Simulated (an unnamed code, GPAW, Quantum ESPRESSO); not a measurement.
# Angle-resolved view of monolayer ZrBr, part 6 of 7

Aim: the bands that angle-resolved photoemission would see on monolayer ZrBr, and the vacuum level.

unnamed code, Quantum ESPRESSO 7.5 and GPAW 26.7.0; DFT, LDA, plane-wave PAW, default files, scalar-relativistic (the session's first sound run).

So far. Step 2 (The crystal that the slab is cut from): At the Fermi level the DOS is 1.13 states/eV a cell, and on the broadened curves Zr 4d holds 91 % of the total there. Step 4 (Bands by layer): The largest force component on a free atom is 0.114 eV/Å. The relaxation held a dispersion term that this run leaves out, so the two needn't agree; the term doesn't enter the levels. At the Fermi level the DOS is 1.10 states/eV a cell, and on the broadened curves Zr 4d holds 93 % of the total there.

## (8) Quantum ESPRESSO: bands

Level of this step: DFT, LDA, plane waves, ultrasoft GBRV pseudopotentials, scalar-relativistic (Quantum ESPRESSO).

The bands are solved at chosen points on the fixed potential, and their plane-wave coefficients give each state's share by layer.

The input, bands.in:

```
&control
  calculation = 'bands'
  prefix = 'pes'
  outdir = './tmp'
  pseudo_dir = './pp'
  verbosity = 'high'
/
&system
  ibrav = 0
  nat = 4
  ntyp = 2
  ecutwfc = 40.0
  ecutrho = 200.0
  occupations = 'smearing'
  nbnd = 27
  smearing = 'fd'
  degauss = 0.00147
/
&electrons
  conv_thr = 2.4e-08
  mixing_beta = 0.3
  electron_maxstep = 120
  mixing_mode = 'local-TF'
  diago_full_acc = .true.
/
ATOMIC_SPECIES
Br 79.9040 br_lda_v1.4.uspp.F.UPF
Zr 91.2240 zr_lda_v1.uspp.F.UPF
CELL_PARAMETERS angstrom
 3.503100000 0.000000000 0.000000000
 -1.751550000 3.033773592 0.000000000
 0.000000000 0.000000000 21.080178600
ATOMIC_POSITIONS crystal
Br 0.333333333 0.666666667 0.640633478
Zr 0.000000000 0.000000000 0.554433702
Zr 0.666666667 0.333333333 0.445566298
Br 0.333333333 0.666666667 0.359366522
K_POINTS crystal
48
 0.33333333 0.33333333 0.00000000 1
 0.31666667 0.31666667 0.00000000 1
 0.30000000 0.30000000 0.00000000 1
 0.28333333 0.28333333 0.00000000 1
 0.26666667 0.26666667 0.00000000 1
 0.25000000 0.25000000 0.00000000 1
 ! [... 40 more points ...]
 0.36666667 0.26666667 0.00000000 1
 0.35000000 0.30000000 0.00000000 1
```

Command:

```
OMP_NUM_THREADS=1 mpirun -n 4 pw.x -nk 4 -in bands.in > bands.out
```

The log of the run:

```text
[banner, memory and clock lines left out]
Program PWSCF v.7.5 starts

          URL

     Atomic positions and unit cell read from directory:
     ./tmp/pes.save/

     Message from routine setup:
     using ibrav=0 with symmetry is DISCOURAGED, use correct ibrav instead

     G-vector sticks info

     bravais-lattice index     =            0
     lattice parameter (alat)  =       6.6199  a.u.
     unit-cell volume          =    1511.8426 (a.u.)^3
     number of atoms/cell      =            4
     number of atomic types    =            2
     number of electrons       =        38.00
     number of Kohn-Sham states=           27
     kinetic-energy cutoff     =      40.0000  Ry
     charge density cutoff     =     200.0000  Ry
     Exchange-correlation= SLA  PZ   NOGX NOGC
                           (   1   1   0   0   0   0   0)

     celldm(1)=   6.619900  celldm(2)=   0.000000  celldm(3)=   0.000000
     celldm(4)=   0.000000  celldm(5)=   0.000000  celldm(6)=   0.000000

     crystal axes: (cart. coord. in units of alat)
               a(1) = (   1.000000   0.000000   0.000000 )
               a(2) = (  -0.500000   0.866025   0.000000 )
               a(3) = (   0.000000   0.000000   6.017578 )

     reciprocal axes: (cart. coord. in units 2 pi/alat)
               b(1) = (  1.000000  0.577350 -0.000000 )
               b(2) = (  0.000000  1.154701  0.000000 )
               b(3) = (  0.000000 -0.000000  0.166180 )

     PseudoPot. # 1 for Br read from file:
     ./pp/br_lda_v1.4.uspp.F.UPF
     Pseudo is Ultrasoft + core correction, Zval =  7.0
     Generated by new atomic code, or converted to UPF format
     Using radial grid of  879 points,  6 beta functions with:
                l(1) =   0
                l(2) =   0
                l(3) =   1
                l(4) =   1
                l(5) =   2
                l(6) =   2
     Q(r) pseudized with  8 coefficients,  rinner =    1.100   1.100   1.100
                                                       1.100   1.100

     PseudoPot. # 2 for Zr read from file:
     ./pp/zr_lda_v1.uspp.F.UPF
     Pseudo is Ultrasoft + core correction, Zval = 12.0
     Generated by new atomic code, or converted to UPF format
     Using radial grid of  887 points,  6 beta functions with:
                l(1) =   0
                l(2) =   0
                l(3) =   1
                l(4) =   1
                l(5) =   2
                l(6) =   2
     Q(r) pseudized with  6 coefficients,  rinner =    1.200   1.200   1.200
                                                       1.200   1.200

     atomic species   valence    mass     pseudopotential
     Br                7.00    79.90400     Br( 1.00)
     Zr               12.00    91.22400     Zr( 1.00)

     12 Sym. Ops., with inversion, found ( 6 have fractional translation)

                                    s                        frac. trans.

      isym =  1     identity

 cryst.   s( 1) = (     1          0          0      )
                  (     0          1          0      )
                  (     0          0          1      )

 cart.    s( 1) = (  1.0000000  0.0000000  0.0000000 )
                  (  0.0000000  1.0000000  0.0000000 )
                  (  0.0000000  0.0000000  1.0000000 )

      isym =  2     180 deg rotation - cart. axis [1,0,0]

 cryst.   s( 2) = (     1          0          0      )    f =(  0.3333333 )
                  (    -1         -1          0      )       ( -0.3333333 )
                  (     0          0         -1      )       (  0.0000000 )

 cart.    s( 2) = (  1.0000000  0.0000000  0.0000000 )    f =(  0.5000000 )
                  (  0.0000000 -1.0000000  0.0000000 )       ( -0.2886751 )
                  (  0.0000000  0.0000000 -1.0000000 )       (  0.0000000 )

      isym =  3     120 deg rotation - cryst. axis [0,0,1]

 cryst.   s( 3) = (     0          1          0      )
                  (    -1         -1          0      )
                  (     0          0          1      )

 cart.    s( 3) = ( -0.5000000 -0.8660254  0.0000000 )
                  (  0.8660254 -0.5000000  0.0000000 )
                  (  0.0000000  0.0000000  1.0000000 )

      isym =  4     120 deg rotation - cryst. axis [0,0,-1]

 cryst.   s( 4) = (    -1         -1          0      )
                  (     1          0          0      )
                  (     0          0          1      )

 cart.    s( 4) = ( -0.5000000  0.8660254  0.0000000 )
                  ( -0.8660254 -0.5000000  0.0000000 )
                  (  0.0000000  0.0000000  1.0000000 )

      isym =  5     180 deg rotation - cryst. axis [0,1,0]

 cryst.   s( 5) = (    -1         -1          0      )    f =(  0.3333333 )
                  (     0          1          0      )       ( -0.3333333 )
                  (     0          0         -1      )       (  0.0000000 )

 cart.    s( 5) = ( -0.5000000 -0.8660254  0.0000000 )    f =(  0.5000000 )
                  ( -0.8660254  0.5000000  0.0000000 )       ( -0.2886751 )
                  (  0.0000000  0.0000000 -1.0000000 )       (  0.0000000 )

      isym =  6     180 deg rotation - cryst. axis [1,1,0]

 cryst.   s( 6) = (     0          1          0      )    f =(  0.3333333 )
                  (     1          0          0      )       ( -0.3333333 )
                  (     0          0         -1      )       (  0.0000000 )

 cart.    s( 6) = ( -0.5000000  0.8660254  0.0000000 )    f =(  0.5000000 )
                  (  0.8660254  0.5000000  0.0000000 )       ( -0.2886751 )
                  (  0.0000000  0.0000000 -1.0000000 )       (  0.0000000 )

      isym =  7     inversion

 cryst.   s( 7) = (    -1          0          0      )    f =(  0.3333333 )
                  (     0         -1          0      )       ( -0.3333333 )
                  (     0          0         -1      )       (  0.0000000 )

 cart.    s( 7) = ( -1.0000000 -0.0000000  0.0000000 )    f =(  0.5000000 )
                  (  0.0000000 -1.0000000  0.0000000 )       ( -0.2886751 )
                  (  0.0000000  0.0000000 -1.0000000 )       (  0.0000000 )

      isym =  8     inv. 180 deg rotation - cart. axis [1,0,0]

 cryst.   s( 8) = (    -1          0          0      )
                  (     1          1          0      )
                  (     0          0          1      )

 cart.    s( 8) = ( -1.0000000 -0.0000000  0.0000000 )
                  (  0.0000000  1.0000000  0.0000000 )
                  (  0.0000000  0.0000000  1.0000000 )

      isym =  9     inv. 120 deg rotation - cryst. axis [0,0,1]

 cryst.   s( 9) = (     0         -1          0      )    f =(  0.3333333 )
                  (     1          1          0      )       ( -0.3333333 )
[...]
k(    6) = (   0.2500000   0.4330127   0.0000000), wk =   0.0416667
        k(    7) = (   0.2333333   0.4041452   0.0000000), wk =   0.0416667
        k(    8) = (   0.2166667   0.3752777   0.0000000), wk =   0.0416667
        k(    9) = (   0.2000000   0.3464102   0.0000000), wk =   0.0416667
        k(   10) = (   0.1833333   0.3175426   0.0000000), wk =   0.0416667
        k(   11) = (   0.1666667   0.2886751   0.0000000), wk =   0.0416667
        k(   12) = (   0.1500000   0.2598076   0.0000000), wk =   0.0416667
        k(   13) = (   0.1333333   0.2309401   0.0000000), wk =   0.0416667
        k(   14) = (   0.1166667   0.2020726   0.0000000), wk =   0.0416667
        k(   15) = (   0.1000000   0.1732051   0.0000000), wk =   0.0416667
        k(   16) = (   0.0833333   0.1443376   0.0000000), wk =   0.0416667
[...]
cryst. coord.
[...]
k(   41) = (   0.4666667   0.0666667   0.0000000), wk =   0.0416667
        k(   42) = (   0.4500000   0.1000000   0.0000000), wk =   0.0416667
        k(   43) = (   0.4333333   0.1333333   0.0000000), wk =   0.0416667
        k(   44) = (   0.4166667   0.1666667   0.0000000), wk =   0.0416667
        k(   45) = (   0.4000000   0.2000000   0.0000000), wk =   0.0416667
        k(   46) = (   0.3833333   0.2333333   0.0000000), wk =   0.0416667
        k(   47) = (   0.3666667   0.2666667   0.0000000), wk =   0.0416667
        k(   48) = (   0.3500000   0.3000000   0.0000000), wk =   0.0416667

     Dense  grid:    72161 G-vectors     FFT dimensions: (  30,  30, 180)

     Smooth grid:    51755 G-vectors     FFT dimensions: (  27,  27, 162)

     The potential is recalculated from file :
     ./tmp/pes.save/charge-density

     negative rho (up, down):  1.226E-01 0.000E+00
     Starting wfcs are   34 randomized atomic wfcs

     Band Structure Calculation
     Davidson diagonalization with overlap

     Computing kpt #:     1  of    12 on this pool

     Computing kpt #:     2  of    12 on this pool

     Computing kpt #:     3  of    12 on this pool

     Computing kpt #:     4  of    12 on this pool

     Computing kpt #:     5  of    12 on this pool

     Computing kpt #:     6  of    12 on this pool

     Computing kpt #:     7  of    12 on this pool

     Computing kpt #:     8  of    12 on this pool

     Computing kpt #:     9  of    12 on this pool

     Computing kpt #:    10  of    12 on this pool

     Computing kpt #:    11  of    12 on this pool

     Computing kpt #:    12  of    12 on this pool

     ethr =  6.32E-11,  avg # of iterations = 32.0

     End of band structure calculation

          k = 0.3333 0.5774 0.0000 (  6444 PWs)   bands (ev):

   -46.8314 -46.8314 -25.2068 -25.2068 -25.1578 -24.8946 -24.7859 -24.7859
   -14.3014 -14.2927  -3.8882  -3.8882  -3.6059  -3.6059  -2.8374  -2.7643
     0.6046   1.3770   1.3770   3.6352   3.6352   4.5215   4.8504   5.1395
     5.1395   6.8970   7.5018

          k = 0.3167 0.5485 0.0000 (  6457 PWs)   bands (ev):

   -46.8351 -46.8280 -25.2156 -25.2038 -25.1515 -24.8919 -24.7913 -24.7805
   -14.3042 -14.2959  -3.9577  -3.9116  -3.5746  -3.5045  -2.8389  -2.7694
     0.6020   1.3488   1.3948   3.5478   3.7066   4.4606   4.7955   5.1235
     5.3155   6.8536   7.4166

          k = 0.3000 0.5196 0.0000 (  6455 PWs)   bands (ev):

   -46.8393 -46.8247 -25.2273 -25.2026 -25.1385 -24.8840 -24.7977 -24.7745
   -14.3133 -14.3062  -4.0295  -3.9877  -3.4517  -3.3574  -2.8444  -2.7838
     0.5975   1.3125   1.3959   3.4716   3.7459   4.3303   4.6502   5.2491
     5.5685   6.7329   7.3818

          k = 0.2833 0.4907 0.0000 (  6447 PWs)   bands (ev):

   -46.8440 -46.8217 -25.2375 -25.2021 -25.1233 -24.8716 -24.8044 -24.7682
   -14.3294 -14.3241  -4.0718  -4.0496  -3.3019  -3.1983  -2.8559  -2.8047
     0.5948   1.2666   1.3803   3.4194   3.7558   4.1815   4.4781   5.4394
     5.7999   6.5584   7.3779

          k = 0.2667 0.4619 0.0000 (  6451 PWs)   bands (ev):

   -46.8491 -46.8189 -25.2452 -25.2008 -25.1072 -24.8558 -24.8108 -24.7620
   -14.3529 -14.3498  -4.0807  -4.0775  -3.1407  -3.0437  -2.8753  -2.8222
     0.5955   1.2106   1.3525   3.3933   3.7472   4.0324   4.3001   5.6473
     5.9385   6.3582   7.3527

          k = 0.2500 0.4330 0.0000 (  6457 PWs)   bands (ev):

   -46.8546 -46.8164 -25.2508 -25.1973 -25.0905 -24.8378 -24.8162 -24.7560
[...]
5.9368   6.1623   7.2154

          k = 0.2333 0.4041 0.0000 (  6453 PWs)   bands (ev):

[...]
5.9424   5.9971   6.9788

          k = 0.2167 0.3753 0.0000 (  6451 PWs)   bands (ev):

[...]
5.8536   5.9210   6.7689

          k = 0.2000 0.3464 0.0000 (  6457 PWs)   bands (ev):

[...]
5.7361   5.7527   6.6299

          k = 0.1833 0.3175 0.0000 (  6437 PWs)   bands (ev):

[...]
5.5075   5.6563   6.5044

          k = 0.1667 0.2887 0.0000 (  6449 PWs)   bands (ev):

[...]
5.2507   5.6139   6.3483

          k = 0.1500 0.2598 0.0000 (  6439 PWs)   bands (ev):

[...]
5.0130   5.6003   6.1590

          k = 0.1333 0.2309 0.0000 (  6465 PWs)   bands (ev):

[...]
4.8078   5.6033   5.9484

          k = 0.1167 0.2021 0.0000 (  6465 PWs)   bands (ev):

[...]
4.6401   5.6110   5.7314

          k = 0.1000 0.1732 0.0000 (  6487 PWs)   bands (ev):

[...]
4.5079   5.5273   5.6142

          k = 0.0833 0.1443 0.0000 (  6509 PWs)   bands (ev):

[...]
4.4015   5.3624   5.6048

[...]
k = 0.4667 0.3464 0.0000 (  6452 PWs)   bands (ev):

[...]
5.8905   6.1993   6.4033

          k = 0.4500 0.3753 0.0000 (  6452 PWs)   bands (ev):

[...]
5.9210   6.2146   6.6703

          k = 0.4333 0.4041 0.0000 (  6440 PWs)   bands (ev):

[...]
5.8973   6.2740   6.9836

          k = 0.4167 0.4330 0.0000 (  6456 PWs)   bands (ev):

[...]
5.8267   6.3577   7.1944

          k = 0.4000 0.4619 0.0000 (  6440 PWs)   bands (ev):

[...]
5.7183   6.4693   7.2266

          k = 0.3833 0.4907 0.0000 (  6452 PWs)   bands (ev):

[...]
-14.3200 -14.3149  -4.1833  -4.1392  -3.2065  -3.1509  -2.8356  -2.8076
     0.5456   1.2862   1.4255   3.3746   3.5468   4.5037   4.8394   5.3674
     5.5822   6.6049   7.2703

          k = 0.3667 0.5196 0.0000 (  6458 PWs)   bands (ev):

   -46.8383 -46.8254 -25.2209 -25.2187 -25.1300 -24.8861 -24.7918 -24.7797
   -14.3105 -14.3034  -4.0763  -4.0243  -3.4084  -3.3338  -2.8396  -2.7844
     0.5817   1.3139   1.4155   3.4516   3.6791   4.4291   4.8268   5.2379
     5.4293   6.7449   7.3270

          k = 0.3500 0.5485 0.0000 (  6438 PWs)   bands (ev):

   -46.8349 -46.8282 -25.2126 -25.2087 -25.1498 -24.8922 -24.7899 -24.7818
   -14.3039 -14.2956  -3.9676  -3.9180  -3.5655  -3.4993  -2.8383  -2.7694
     0.5999   1.3473   1.3991   3.5437   3.7003   4.4689   4.8351   5.1339
     5.2722   6.8547   7.4019

     XML data file, pseudopotentials, collected wavefunctions

```

A(k,E), total over k along the path and E. Zero: Fermi level.

Ten even steps from '0' (0.0 eV⁻¹) to '9' (5.7 eV⁻¹), each cell a mean:
```
641013311356554330133563451466
430001332000000023226400015534
334200134334443322572000000133
535785432332223467400000000025
123446868899998862022332335531
000000133211221235543100231000
000000000255554200000133100000
000000013200000132000000000000
565533310000000000223365566665
111234343222322233333200000001
222222323333333333333323233222
000000000000000000000000000000
000000000000000000000000000000
000000000025752100000000000000
000000036689788656531000000000
000004631420001510135655620000
432462015100000042000000047234
349875650000000004566665556943
751015666432323356730000000047
666662000233433300035200001466
000000000000000000000566565100
000000000000000000000000000000
```
Columns: k along the path (Å⁻¹) from 0 to 2.83; rows upwards: E (eV) from -7.7 to 3.00.

Peaks of A(k,E) at the labelled points: for each region the eleven nearest the zero at most, each over 6 % of that point's highest, and the highest may be left out; weight and spread sum the levels within three half widths or 0.3 eV, so near peaks share levels. Peaks of the spectral function, the first 40 of 76 rows:

```
point  weight on  E (eV)  A (1/eV)  weight near the peak  rms spread of levels (eV)
    K      total    -6.1     13.07                     4                      0.141
    K      total   -5.32     8.644                     2                      0.037
    K      total   -5.26     8.629                     2                      0.037
    K      total   -1.88     6.378                     1                          0
    K      total   -1.12     12.48                     2                          0
    K      total    1.14     12.62                     2                          0
    K      total    2.04     6.499                     1                          0
    K      total    2.36     6.908                     3                      0.136
    K      total    2.66      12.5                     3                      0.136
    K        top    -6.1     6.222                 1.908                      0.141
    K        top   -5.32     3.876                   0.9                      0.037
    K        top   -5.26     3.898                   0.9                      0.037
    K        top   -1.88      0.55                 0.085                          0
    K        top   -1.12     1.306                 0.209                          0
    K        top    1.14     3.288                 0.522                          0
    K        top    2.04     1.034                 0.157                          0
    K        top    2.36     1.266                 0.571                      0.135
    K        top    2.66     2.426                 0.571                      0.135
    K     middle    -6.1     0.627                 0.183                      0.141
    K     middle   -5.32     0.892                   0.2                      0.036
    K     middle   -1.88     5.279                 0.829                          0
    K     middle   -1.12     9.868                 1.582                          0
    K     middle    1.14     6.043                 0.956                          0
    K     middle    2.04     4.431                 0.686                          0
    K     middle    2.36     4.375                 1.857                      0.137
    K     middle    2.66     7.648                 1.857                      0.137
    Γ      total    -6.6     6.372                     1                          0
    Γ      total    -6.2     6.267                     1                          0
    Γ      total   -3.86     14.34                     4                      0.062
    Γ      total   -3.74     14.31                     4                      0.062
    Γ      total   -2.28     6.296                     1                          0
    Γ      total   -1.78     6.437                     1                          0
    Γ      total    0.08     12.54                     2                          0
    Γ      total    0.76      14.5                     3                       0.04
    Γ      total     1.6     12.73                     2                          0
    Γ      total    2.68     6.517                     1                          0
    Γ        top    -6.6     2.225                 0.348                          0
    Γ        top    -6.2     2.563                  0.41                          0
    Γ        top   -3.86     6.518                 1.841                      0.062
    Γ        top   -3.74     6.661                 1.841                      0.062
```

Levels are drawn here with a half width of 0.05 eV, so heights of A(k,E) don't compare between steps with other widths.

[end of part 6 of 7]

[Logs are printed without paths, hosts, clocks, repeated set-up lines and the standing remarks that a program may print on its own settings, such as how far it seeks lower states.]

[Hosts, paths, dates, database ids (printed as entryN), source tags and the programs' standing remarks are cut or masked in the printed files.]

[Maps of the electrostatic potential energy from the unnamed code leave out the sawtooth potential of an applied field or a dipole correction, so their vacuum need not be flat; work functions include it.]
